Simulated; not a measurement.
## BaCo2As2: the spin model worked by hand

Task: from a short table of exchange couplings for BaCo2As2, derive the molecular field and what follows from it.

Calculated with an electronic-structure code; PBEsol; plane-wave spin-polarised DFT, collinear, PAW, exchange couplings from one run's states; PAW set soft_1.

In doubt: couplings from runs with rigid moments are approximate, which bears on exchange couplings and what follows from them.

**1. Set-up**

It takes space group I4/mmm (No. 139, tetragonal). Conventional cell: a = 4.002 Å, b = 4.002 Å, c = 12.391 Å, α = 90.00°, β = 90.00°, γ = 90.00°. Nearest to Ba lie 8 As at 3.43 Å and 8 Co at 3.69 Å. Nearest to Co lie 4 As at 2.31 Å and 4 Co at 2.83 Å and 4 Ba at 3.69 Å. Nearest to As lie 4 Co at 2.31 Å and 4 Ba at 3.43 Å. Farther neighbours are not listed.

**2. The couplings**

Input file input.yaml:

```yaml
crystal:
  lattice:
    - [-2.0009678431, 2.0009678431, 6.1956056272]
    - [2.0009678431, -2.0009678431, 6.1956056272]
    - [2.0009678431, 2.0009678431, -6.1956056272]
  atoms:
    - { symbol: Ba, position: [0.0, 0.0, 0.0] }
    - { symbol: Co, position: [0.75, 0.25, 0.5], spin: 0.5 }
    - { symbol: Co, position: [0.25, 0.75, 0.5], spin: 0.5 }
    - { symbol: As, position: [0.65708188, 0.65708188, 0.0] }
    - { symbol: As, position: [0.34291812, 0.34291812, 0.0] }
magnetization:
  spin_polarized: true
kpoints:
  mp_grid: { grid: [14, 14, 14] }
  band_path:
    path:
      - [0.0, 0.0, 0.0]
      - [0.0, 0.0, 0.5]
      - [0.25, 0.25, 0.25]
      - [0.0, 0.5, 0.0]
      - [0.0, 0.0, 0.0]
      - [0.5, 0.5, -0.5]
      - [0.2760767039, 0.7239232961, -0.2760767039]
    npoints: 11
hamiltonian:
  xc: pbesol
  pseudopotentials: { kind: paw, paw: { folder: soft_1 }, xc_functional: pbe }
scf:
  occupations: { method: fermi_dirac, width: 0.1 }
  lower_state_search: "off"
output:
  write_bands: true
  eigenstates:
    nscf_kmesh: { grid: [14, 14, 14] }
    top_band: c74
    exchange_couplings: { magnetic: [{ species: Co }] }
checkpoint:
  read: ground.run
```

Command:

```bash
dft run input.yaml --threads 4 --pin off --max-ram 8192MiB --backend cpu --events-out ev --progress --plain --runs-dir out
```

Numbers of over 12 decimals in the logs are rounded to 6 here.

Log:

```text
[...]
k-point 0 ↑: bands = [... 33 lower, 11.2303, 11.5310, 11.5310, 11.6030, 12.6449, 14.5516, 14.5516, 15.1695, ... 4 higher]
  k-point 1 ↑: bands = [... 33 lower, 11.1834, 11.3252, 11.4613, 11.7824, 12.6791, 13.9843, 14.6385, 14.9779, ... 4 higher]
  k-point 2 ↑: bands = [... 33 lower, 11.1353, 11.1379, 11.2835, 11.9046, 12.7267, 13.3490, 14.6228, 14.9096, ... 4 higher]
  k-point 243 ↓: bands = [... 33 lower, 11.8703, 11.9954, 11.9954, 12.3726, 12.4506, 13.2767, 14.5310, 14.5310, ... 4 higher]
[key lines of the parts left out:]
SCF converged after 3 iterations
Magnetization: 0.9653 μB (37.4826 up, 36.5174 down)
Free energy (F): -25678.099244 eV
Fermi energy:    12.377730 eV
```

Run time: 3.7 min. Hardware: 4 threads of Arm Neoverse V2, shared host; peak memory 2.9 GiB.

No rotation is typed; constrained moments failed or did not fit here, and the run fell back to rigid ones.

This run about the ferromagnetic state, at rigid moments, gave the couplings below. The convention is E = −Σ J_ij e_i·e_j over ordered pairs of unit vectors, so every pair counts twice and J > 0 favours parallel moments. The Co atoms that carry the moments see the same couplings, so one of them stands for all; s is +1 for neighbours whose moment is parallel in this state and −1 for opposed ones.

```
distance (Å)  neighbours z   s   J (meV)
        2.83             4  +1       3.1
        4.00             4  +1    -0.291
        5.66             4  +1      1.22
        6.20             2  +1    -0.062
        6.33             8  +1    0.0147
        6.81             8  +1    0.0281
        7.38             4  +1  -0.00907
        7.38             4  +1    0.0135
        8.00             4  +1    0.0503
```

Shells beyond 8.00 Å are left out: from this cut on the running sum stays, over the next shells, within 2.5 % of the sum out to 11.7 Å, so closeness to the program's value is partly built in; the exercise shows the formula.

**3. Mean-field temperature**

In mean field each spin sees h = 2 J₀ m along its own direction, with J₀ = Σ z s J (the 2 comes from counting each pair twice). For classical unit spins m = coth x − 1/x with x = h/k_BT, which is x/3 for small x, so order sets in at k_BT = 2 J₀/3.

| distance (Å) | z × s × J | term (meV) | running J₀ (meV) | 2 J₀/3k_B (K) |
| --- | --- | --- | --- | --- |
| 2.83 | 4 × (+1) × (3.1) | 12.4 | 12.4 | 95.9 |
| 4.00 | 4 × (+1) × (-0.291) | -1.16 | 11.2 | 86.9 |
| 5.66 | 4 × (+1) × (1.22) | 4.88 | 16.1 | 125 |
| 6.20 | 2 × (+1) × (-0.062) | -0.124 | 16.0 | 124 |
| 6.33 | 8 × (+1) × (0.0147) | 0.118 | 16.1 | 125 |
| 6.81 | 8 × (+1) × (0.0281) | 0.225 | 16.3 | 126 |
| 7.38 | 4 × (+1) × (-0.00907) | -0.0363 | 16.3 | 126 |
| 7.38 | 4 × (+1) × (0.0135) | 0.054 | 16.4 | 127 |
| 8.00 | 4 × (+1) × (0.0503) | 0.201 | 16.6 | 128 |

With k_B = 0.08617 meV/K: T = 2 × 16.55 / (3 × 0.08617) = 128 K. The program, summing all shells, gives 131 K.

**4. A check against total energies**

The energy of a collinear order is −Σ z s J a spin, with the signs s of that order. Summed by program over every pair out to 11.7 Å, against the free energies of self-consistent runs at a smearing of 0.1 eV (meV a magnetic atom, above «ferro ++»; q in fractions of the reciprocal vectors of the smallest cell):

| typed order | from the couplings | self-consistent | largest moment (μB) |
| --- | --- | --- | --- |
| antiferro q=(0,0,1/2) +−−+ | 10.5 | 8.40 | 0.32 |

**5. Results**

| Item | Value |
| --- | --- |
| J₀ from the table | 16.6 meV |
| mean-field temperature by hand | 128 K |
| mean-field temperature of the program | 131 K |

In words: The table gives J₀ = 16.6 meV and a mean-field temperature of 128 K, 2.2 % from the program's value. Summed by distance, the neighbours at 2.83 Å support the order most, with 12.4 meV. The negative terms, 3 of 9, work against the order and lower J₀ by 1.32 meV together. The couplings miss the energies of the other orders by up to 25 %; leaving out the last 1 Å of pairs moves the sums by up to 0.0266 meV. Mean field leaves out fluctuations and overshoots; the program gave no Tyablikov temperature for this state.

**Limits.** In sibling runs with other settings (strain; 6 of 6 at rigid moments) the mean-field temperature, where this order stays the lowest by its couplings, runs from 90.6 to 133 K. This exercise is set only for crystals whose listed pairs give the program's mean-field value within 4 %, so that agreement is no test of the method. Temperatures are for classical spins of fixed length. Couplings at rigid moments can miss size and sign. Moments collapsed or turned in other starts, so a Heisenberg model is a rough guide here. The cell is a computed entry of a database, at its computed volume; whether it is the phase that this substance takes at low temperature was not checked, so the results belong to this structure alone. Left out of this account: 1 Monte Carlo run that failed a check (kept pairs that miss the full mean field or do not join the spins in all directions, a cold end out of equilibrium, or a doubtful anisotropy). The program's own search for lower states was off in the run that this rests on.

[Logs and program files are shortened in this print: banners, set-up blocks, solver, clock and traceback lines can be left out without a mark of their own.]

[Logs are printed without paths, hosts, clocks, repeated set-up lines and the standing remarks that a program may print on its own settings, such as how far it seeks lower states.]

[Hosts, paths, dates, database ids (printed as entryN), source tags and the programs' standing remarks are cut or masked in the printed files.]

[Where a cell is said to come from a database of computed structures, the database is the Materials Project.]
